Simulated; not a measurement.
# What ZrCu (Pm-3m) distorts into, part 2 of 3

Aim: this structure of ZrCu (Pm-3m) is to be tested for unstable modes, and one is followed downhill.

DFT PBEsol, scalar-relativistic, plane waves, PAW; PAW set soft_1.

So far, highest frequency on the path or at a solved wavevector (cm⁻¹): step 2 (the dispersion) 203. Also lowest frequency on the path (cm⁻¹): step 2 -61.8.

## 5. Energy along the mode, all amplitudes (two of the runs are shown above)

An imaginary frequency means negative curvature, so the energy should fall and then rise again as anharmonic terms take over.

This step gave:

* depth at the lowest point sampled: 1.494 meV/atom
* largest atomic shift at that point: 0.14 Å

Energy from the parent against largest atomic shift:

```csv
largest atomic shift (Å),energy from the parent (meV/atom)
0.000,0
0.040,-0.181
0.080,-0.656
0.140,-1.49
0.220,-1.35
0.320,5.27
```

Displacement at unit largest shift by atom:

```csv
atom,x (Å),y (Å),z (Å),size
Zr1,0.00,-0.34,0.00,0.34
Zr2,0.00,0.34,0.00,0.34
Zr3,0.00,-0.34,0.00,0.34
Zr4,0.00,0.34,0.00,0.34
Cu5,0.00,0.00,-1.00,1.00
Cu6,0.00,0.00,1.00,1.00
Cu7,0.00,0.00,0.00,0.00
Cu8,0.00,0.00,0.00,0.00
```

The lowest of the steps tried is at 0.14 Å, 1.49 meV/atom below the parent; the bottom of the well need not coincide with a step.

## 6. Relaxing from the distorted cell

Starting from the lowest point found, all atoms and the cell are let go, so that strain and other modes of the same symmetry can join in.

input.yaml reads:

```yaml
crystal:
  lattice:
    - [-3.2250666623, 0.0, 0.0]
    - [0.0, 0.0, -6.4501333247]
    - [0.0, -6.4501333247, -3.2250666623]
  atoms:
    - { symbol: Zr, position: [0.5, 0.6212539484, 0.2574921033] }
    - { symbol: Zr, position: [0.5, 0.1287460516, 0.2425078967] }
    - { symbol: Zr, position: [0.5, 0.3712539484, 0.7574921033] }
    - { symbol: Zr, position: [0.5, 0.8787460516, 0.7425078967] }
    - { symbol: Cu, position: [0.0, 0.5217049777, 0.0] }
    - { symbol: Cu, position: [0.0, -0.0217049777, 0.0] }
    - { symbol: Cu, position: [0.0, 0.25, 0.5] }
    - { symbol: Cu, position: [0.0, 0.75, 0.5] }
kpoints:
  mp_grid: { grid: [12, 6, 6] }
hamiltonian:
  xc: pbesol
  pseudopotentials: { kind: paw, paw: { folder: soft_1 }, xc_functional: pbe }
scf:
  occupations: { method: methfessel_paxton, width: 0.2 }
output:
  forces: true
  stress: true
  eigenvalues: true
relax:
  adjacent_minimum: "off"
  f_tol: 0.002
  max_steps: 120
  cell: { stress_tol: 0.03 }
```

The run is started by

```console
$ dft run input.yaml --threads 4 --pin off --max-ram 10240MiB --backend cpu --events-out ev --progress --plain --runs-dir out
```

Numbers of over 12 decimals in the logs are rounded to 6 here.

Log:

```text
[...]
Crystal: 8 atoms, lattice volume = 134.176 Å³
Basis set: ecut = 420 eV, 2649 PW (Γ), exchange–correlation on 48×90×100 points (8 copies of the dense FFT grid, shifted against one another)
Bands: 75, of which v1, the nominal top of the filled ones, is band 62 counted from 1 (61 counted from 0)
Symmetry: 8 space group operations
[...]
k-points: 91 of 432
[...]
SCF iter   1: F=—  HF=-42918.145163 eV  |F-HF|=—  |Δ(HF+E_count)|=         —  Δρ=9.38e-1  dr2=9.71e2  ethr=3.10e-3  ⟨swp⟩=5.0  Hψ=20524  notcnv=0
[...]
SCF iter  13: F=-42870.677189 eV  HF=-42870.677189 eV  |F-HF|=1.31e-9  |Δ(HF+E_count)|=   3.87e-9  S|Δr|=    0.00e0  Δρ=1.01e-6  dr2=1.01e-9  ethr=4.63e-12  ⟨swp⟩=3.0  Hψ=18474  notcnv=0
SCF 1 converged in 13 iterations: F = -42870.677189 eV  dr2 = 1.01e-9
[...]
relax step   1: F+E_penalty+E_count = -42870.67718927 eV  Δ(F+E_penalty+E_count) = +0.000e0 eV  max|allowed force component| = 4.478e-2 eV/Å  Δτ_max = 0.0000 Å  P = -0.032 GPa  Ω = 134.176 Å³  (13 SCF iters, dr2 threshold 1.00e-7 eV, accepted)
Crystal: 8 atoms, lattice volume = 134.127 Å³
Basis set: ecut = 420 eV, 2633 PW (Γ), exchange–correlation on 48×90×100 points (8 copies of the dense FFT grid, shifted against one another)
[...]
iter 1 solved again at ethr=1.80e-5 eV; its pass at ethr=3.10e-3 eV (dr2=2.23e-2 eV) is discarded
[...]
SCF iter   7: F=-42870.677973 eV  HF=-42870.677973 eV  |F-HF|=1.05e-7  |Δ(HF+E_count)|=   3.90e-8  S|Δr|=    0.00e0  Δρ=8.90e-6  dr2=6.47e-8  ethr=1.01e-10  ⟨swp⟩=4.6  Hψ=22054  notcnv=0
SCF 2 converged in 7 iterations: F = -42870.677973 eV  dr2 = 6.47e-8
[...]
relax step   2: F+E_penalty+E_count = -42870.67797280 eV  Δ(F+E_penalty+E_count) = -7.835e-4 eV  max|allowed force component| = 5.738e-2 eV/Å  Δτ_max = 0.0147 Å  P = -0.005 GPa  Ω = 134.127 Å³  energy of the carried Pulay correction = +1.072e-5 eV  (7 SCF iters, dr2 threshold 1.25e-7 eV, accepted)
Crystal: 8 atoms, lattice volume = 134.145 Å³
Basis set: ecut = 420 eV, 2625 PW (Γ), exchange–correlation on 48×90×100 points (8 copies of the dense FFT grid, shifted against one another)
[...]
SCF iter   6: F=-42870.678716 eV  HF=-42870.678716 eV  |F-HF|=3.12e-8  |Δ(HF+E_count)|=   6.08e-8  S|Δr|=    0.00e0  Δρ=6.36e-6  dr2=4.76e-8  ethr=1.66e-10  ⟨swp⟩=4.7  Hψ=22359  notcnv=0
the search or the solves at the SCF's close seem to have found levels that the self-consistency loop had missed (the run counts 1). By its estimate they hold under 1e-12 electrons; where the run keeps them, the occupations were computed again with them
SCF 3 converged in 6 iterations: F = -42870.678716 eV  dr2 = 4.76e-8
relax step   3: F+E_penalty+E_count = -42870.67871632 eV  Δ(F+E_penalty+E_count) = -7.435e-4 eV  max|allowed force component| = 4.047e-2 eV/Å  Δτ_max = 0.0062 Å  P = -0.021 GPa  Ω = 134.145 Å³  energy of the carried Pulay correction = +6.705e-6 eV  (6 SCF iters, dr2 threshold 2.06e-7 eV, accepted)
[...]
relax step   4: F+E_penalty+E_count = -42870.67932778 eV  Δ(F+E_penalty+E_count) = -6.115e-4 eV  max|allowed force component| = 2.554e-2 eV/Å  Δτ_max = 0.0135 Å  P = -0.026 GPa  Ω = 134.157 Å³  energy of the carried Pulay correction = +4.288e-6 eV  (7 SCF iters, dr2 threshold 1.02e-7 eV, accepted)
[...]
relax step   5: F+E_penalty+E_count = -42870.67949706 eV  Δ(F+E_penalty+E_count) = -1.693e-4 eV  max|allowed force component| = 2.978e-3 eV/Å  Δτ_max = 0.0076 Å  P = +0.059 GPa  Ω = 134.077 Å³  energy of the carried Pulay correction = +2.147e-5 eV  (7 SCF iters, dr2 threshold 4.08e-8 eV, accepted)
[...]
relax step   6: F+E_penalty+E_count = -42870.67950312 eV  Δ(F+E_penalty+E_count) = -6.062e-6 eV  max|allowed force component| = 7.253e-4 eV/Å  Δτ_max = 0.0004 Å  P = -0.003 GPa  Ω = 134.141 Å³  energy of the carried Pulay correction = +7.547e-6 eV  (6 SCF iters, dr2 threshold 1.29e-8 eV, accepted)
Basis set: ecut = 420 eV, 2613 PW (Γ), exchange–correlation on 48×90×96 points (8 copies of the dense FFT grid, shifted against one another)
[...]
SCF iter   6: F=-42870.679490 eV  HF=-42870.679490 eV  |F-HF|=2.18e-11  |Δ(HF+E_count)|=  7.28e-12  S|Δr|=    0.00e0  Δρ=6.94e-8  dr2=5.08e-12  ethr=1.00e-12  ⟨swp⟩=5.0  Hψ=26740  notcnv=0
SCF 7 converged in 6 iterations: F = -42870.679490 eV  dr2 = 5.08e-12
relax step   7: F+E_penalty+E_count = -42870.67948985 eV  Δ(F+E_penalty+E_count) = +1.328e-5 eV  max|allowed force component| = 7.143e-4 eV/Å  Δτ_max = 0.0000 Å  P = -0.003 GPa  Ω = 134.141 Å³  stress off target by 8.68e-3 GPa  SCF on the basis re-selected at this cell (its energy is not comparable with the rows above)  (6 SCF iters)
basis re-selected at this cell: Δ(F+E_penalty+E_count) = +1.328e-5 eV, ΔP = +0.000 GPa vs the last step (what re-selecting the basis moved, of the pressure what is left beyond the Pulay correction that the steps carried, after the strain that the cell walked since its last selection, with what the two solves' SCF thresholds leave and, on support functions, any second-order correction that the steps lacked; it is no measure of the basis error at this ecutwfc). The dense FFT grid was sized anew with the basis: this SCF ran on 24×45×48 points, the steps before it on 24×45×50, so part of this shift can come from that change (see relax.cell in the input reference). [rest of the remark cut]
SCF converged after 6 iterations
[...]
Free energy (F): -42870.679490 eV
[...]
Internal energy: -42870.664976 eV  (E = F + TS)
E sigma→0 (E₀):  -42870.675861 eV
Entropy (-TS):   -0.014513 eV (-1.814 meV/atom)
Fermi energy:    15.430055 eV
[...]
--- Forces (eV/Å), atoms counted from 1 ---
  atom   1  Zr    -0.00000000    -0.00071433     0.00000000
  atom   2  Zr     0.00000000    -0.00004770     0.00000000
  atom   3  Zr    -0.00000000     0.00004770    -0.00000000
  atom   4  Zr     0.00000000     0.00071433    -0.00000000
  atom   5  Cu    -0.00000000    -0.00000000    -0.00022187
  atom   6  Cu     0.00000000     0.00000000     0.00022187
  atom   7  Cu     0.00000000     0.00000000     0.00000000
  atom   8  Cu     0.00000000     0.00000000     0.00000000
  max |Σ_I F_I| component: 3.16e-30 eV/Å
--- Stress (GPa, compression-positive) ---
       -0.000051      -0.000000      -0.000000
       -0.000000       0.000992      -0.000000
       -0.000000      -0.000000      -0.008681
  P = ⅓ Tr σ = -0.0026 GPa (-0.026 kbar)
--- Band table (eV; the first three rows and the last of 91) ---
  k-point 0: bands = [... 58 lower, 13.7218, 14.8439, 15.2888, 15.3370, 15.8478, 15.9167, 16.3546, 16.4095, ... 9 higher]
  k-point 1: bands = [... 58 lower, 14.4705, 14.8856, 15.2395, 15.3006, 15.4687, 16.2815, 16.3460, 16.5414, ... 9 higher]
  k-point 2: bands = [... 58 lower, 14.9135, 14.9953, 15.2301, 15.3268, 15.4685, 16.1335, 16.4714, 16.5518, ... 9 higher]
  k-point 90: bands = [... 58 lower, 13.8920, 14.0750, 14.1850, 14.7244, 15.1420, 15.7936, 16.3449, 16.6305, ... 9 higher]
--- Relaxed structure (6 steps of the walk, 6 accepted, 1 SCFs on fresh bases) ---
  F+E_penalty+E_count = -42870.67948985 eV   max|allowed force component| = 7.143e-4 eV/Å   (the final SCF, on the basis selected at the relaxed cell)
  cell:  # Å, volume = 134.1415 Å³
    - [-3.242379, 0, 0]
    - [0, -2.500696658255263e-11, -6.451899]
    - [0, -6.412269, -3.225950]
  atoms:
    - { symbol: Zr, position: [0.5, 0.619982, 0.260036] }
    - { symbol: Zr, position: [0.5, 0.130238, 0.239523] }
    - { symbol: Zr, position: [0.5, 0.369762, 0.760477] }
    - { symbol: Zr, position: [0.5, 0.880018, 0.739964] }
    - { symbol: Cu, position: [0, 0.527312, 0] }
    - { symbol: Cu, position: [0, -0.027312, 1.6064914445931327e-19] }
    - { symbol: Cu, position: [0, 0.25, 0.500000] }
    - { symbol: Cu, position: [0, 0.750000, 0.5] }
```

Wall time 1.9 min (4 threads of Arm Neoverse V1, shared host); peak memory 1 GiB.

Step by step:

```
step  energy less that of the first step (eV)  largest force component (eV/Å)  pressure (GPa)  volume (Å³)
   1                                   0.0000                          0.0448           -0.03       134.18
   2                                  -0.0008                          0.0574           -0.01       134.13
   3                                  -0.0015                          0.0405           -0.02       134.15
   4                                  -0.0021                          0.0255           -0.03       134.16
   5                                  -0.0023                          0.0030            0.06       134.08
   6                                  -0.0023                          0.0007            0.00       134.14
  7*                                  -0.0023                          0.0007            0.00       134.14
```

Relaxation steps marked * repeat the geometry before them on a plane-wave basis chosen anew for their cell, so energy and pressure can jump there.

Forces are held to the 8 operations that the run works with; a distortion that breaks them can't arise in this run.

```csv
"conventional cell, symmetrised",before,after,change
a (Å),6.450,6.452,+0.0 %
b (Å),12.900,12.825,-0.6 %
c (Å),3.225,3.242,+0.5 %
volume (Å³/atom),16.77,16.77,-0.0 %
```

The atoms that moved most (Å, as changes of fractional coordinates times the final cell):

```
atom     dx      dy      dz  length
 Cu5  0.000   0.000  -0.036   0.036
 Cu6  0.000   0.000   0.036   0.036
 Zr2  0.000   0.019   0.000   0.019
 Zr3  0.000  -0.019   0.000   0.019
 Zr4  0.000   0.016   0.000   0.016
 Zr1  0.000  -0.016   0.000   0.016
```

This step gave:

```
pressure : -0.002580 GPa
```

The distorted start has space group Cmmm; the relaxation ends in Cmmm.

## 7. The new phase in its own primitive cell

The relaxed structure is symmetrised, reduced to its primitive cell and relaxed tightly, as its phonons need.

input.yaml, the sections that differ from step 6:

```yaml
crystal:
  lattice:
    - [3.2259497177, -6.4122689909, 0.0]
    - [3.2259497177, 6.4122689909, 0.0]
    - [0.0, 0.0, 3.2423793874]
  atoms:
    - { symbol: Zr, position: [0.630017984, 0.369982016, 0.5] }
    - { symbol: Zr, position: [0.1197616492, 0.8802383508, 0.5] }
    - { symbol: Zr, position: [0.8802383508, 0.1197616492, 0.5] }
    - { symbol: Zr, position: [0.369982016, 0.630017984, 0.5] }
    - { symbol: Cu, position: [0.2773119574, 0.2773119574, 0.0] }
    - { symbol: Cu, position: [0.7226880426, 0.7226880426, 0.0] }
    - { symbol: Cu, position: [0.5, 0.0, 0.0] }
    - { symbol: Cu, position: [0.0, 0.5, 0.0] }
kpoints:
  mp_grid: { grid: [6, 6, 12] }
relax:
  adjacent_minimum: "off"
  f_tol: 0.001
  max_steps: 60
  cell: { stress_tol: 0.01 }
# hamiltonian, scf, output: as in step 6
```

Log:

```text
[...]
Crystal: 8 atoms, lattice volume = 134.141 Å³
Basis set: ecut = 420 eV, 2613 PW (Γ), exchange–correlation on 96×96×48 points (8 copies of the dense FFT grid, shifted against one another)
Bands: 75, of which v1, the nominal top of the filled ones, is band 62 counted from 1 (61 counted from 0)
Symmetry: 8 space group operations
[...]
k-points: 91 of 432
[...]
- { symbol: Zr, position: [0.119762, 0.8802383508, 0.500000] }
    - { symbol: Zr, position: [0.8802383508, 0.119762, 0.500000] }
    - { symbol: Zr, position: [0.369982, 0.630017984, 0.500000] }
    - { symbol: Cu, position: [0.277312, 0.277312, 0.0] }
    - { symbol: Cu, position: [0.7226880426, 0.7226880426, 0.0] }
    - { symbol: Cu, position: [0.5, -8.326672684688674e-17, 0.0] }
    - { symbol: Cu, position: [-8.326672684688674e-17, 0.5, 0.0] }
[key lines of the parts left out:]
SCF converged after 8 iterations
Free energy (F): -42870.679490 eV
Fermi energy:    15.430055 eV
P = ⅓ Tr σ = -0.0026 GPa (-0.026 kbar)
```

Run time: 41 s. Hardware: 4 threads; peak memory 1 GiB; 2.7 min of CPU time.

Little changed from the start: no atom moved by 0.005 Å and no cell edge by 0.1 %.

This step gave:

| Item | Value |
| --- | --- |
| pressure | -0.002581 GPa |

The largest force component left is 0.71 meV/Å and the pressure is -0.003 GPa, within the tolerances set. The cell now holds 16.77 Å³/atom.

(Part 2 of 3 ends here.)

[Logs are printed without paths, hosts, clocks, repeated set-up lines and the standing remarks that a program may print on its own settings, such as how far it seeks lower states.]

[Hosts, paths, dates, database ids (printed as entryN), source tags and the programs' standing remarks are cut or masked in the printed files.]
